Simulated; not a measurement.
**RbScS2 (R-3m): refractive index against wavelength**

The refractive index of RbScS2 (R-3m) along x below the direct gap (2.48 eV on the mesh) is read from one computed spectrum, n = √(Re ε). x, y and z are the Cartesian axes of the input cell.

Cell: a, b, c = 7.869, 7.869, 7.869 Å (primitive vectors), 4 atoms.

Method: PBE, independent particles, k-mesh 10×10×10 with interpolation inside its cells, Gaussian parameter 0.15 eV.

Launch of the response step: `dft run input.yaml --threads 4 --pin off --max-ram 8192MiB --backend cpu --events-out ev --progress --plain --runs-dir out`. The run took 32 s, on 4 threads of Intel(R) Xeon(R) Platinum 8488C (Sapphire Rapids), on a shared host.

| wavelength (nm) | photon energy E (eV) | n |
| --- | --- | --- |
| 3000 | 0.413 | 2.5932 |
| 2000 | 0.620 | 2.6068 |
| 1550 | 0.800 | 2.6237 |
| 1310 | 0.946 | 2.6414 |
| 1064 | 1.165 | 2.6755 |
| 850 | 1.459 | 2.7400 |
| 700 | 1.771 | ? |

In the single-oscillator model n² − 1 = E₀E_d/(E₀² − E²), so 1/(n² − 1) = E₀/E_d − E²/(E₀E_d) is linear in E².

Working, on the rows shown:

| x = E² (eV²) | y = 1/(n² − 1) |
| --- | --- |
| 0.170801 | 0.174682 |
| 0.384302 | 0.17255 |
| 0.639837 | 0.169958 |
| 0.895757 | 0.167308 |
| 1.35784 | 0.162382 |
| 2.12762 | 0.153666 |

Means: x̄ = 0.92936, ȳ = 0.16676. Σ(x − x̄)(y − ȳ) = -0.02768, Σ(x − x̄)² = 2.577. Slope = -0.02768 / 2.577 = -0.01074; intercept = ȳ − slope · x̄ = 0.17674. Turned back into n, the line misses the rows shown by at most 0.0017.

Question: Predict the last column of the withheld row from the fit.

Answer: At x = 3.1372 the line gives y = 0.14305, that is 2.8268. The run gave 2.8447, so the extrapolation is off by 0.018, 7 % of the range in the table. Beyond its data the fit drifts from the curve.

Refitted with all rows, the slope is -0.01131 and the intercept 0.17716. These give E₀ = √(intercept/−slope) = 3.96 eV and E_d = E₀/intercept = 22.3 eV; E₀ is 1.6 times the direct gap. The electronic limit at long wavelengths, without lattice vibrations, is n = √(1 + 1/intercept) = 2.578. Excitons are left out and so are local fields; PBE gaps are as a rule too small. Spin-orbit coupling is left out.
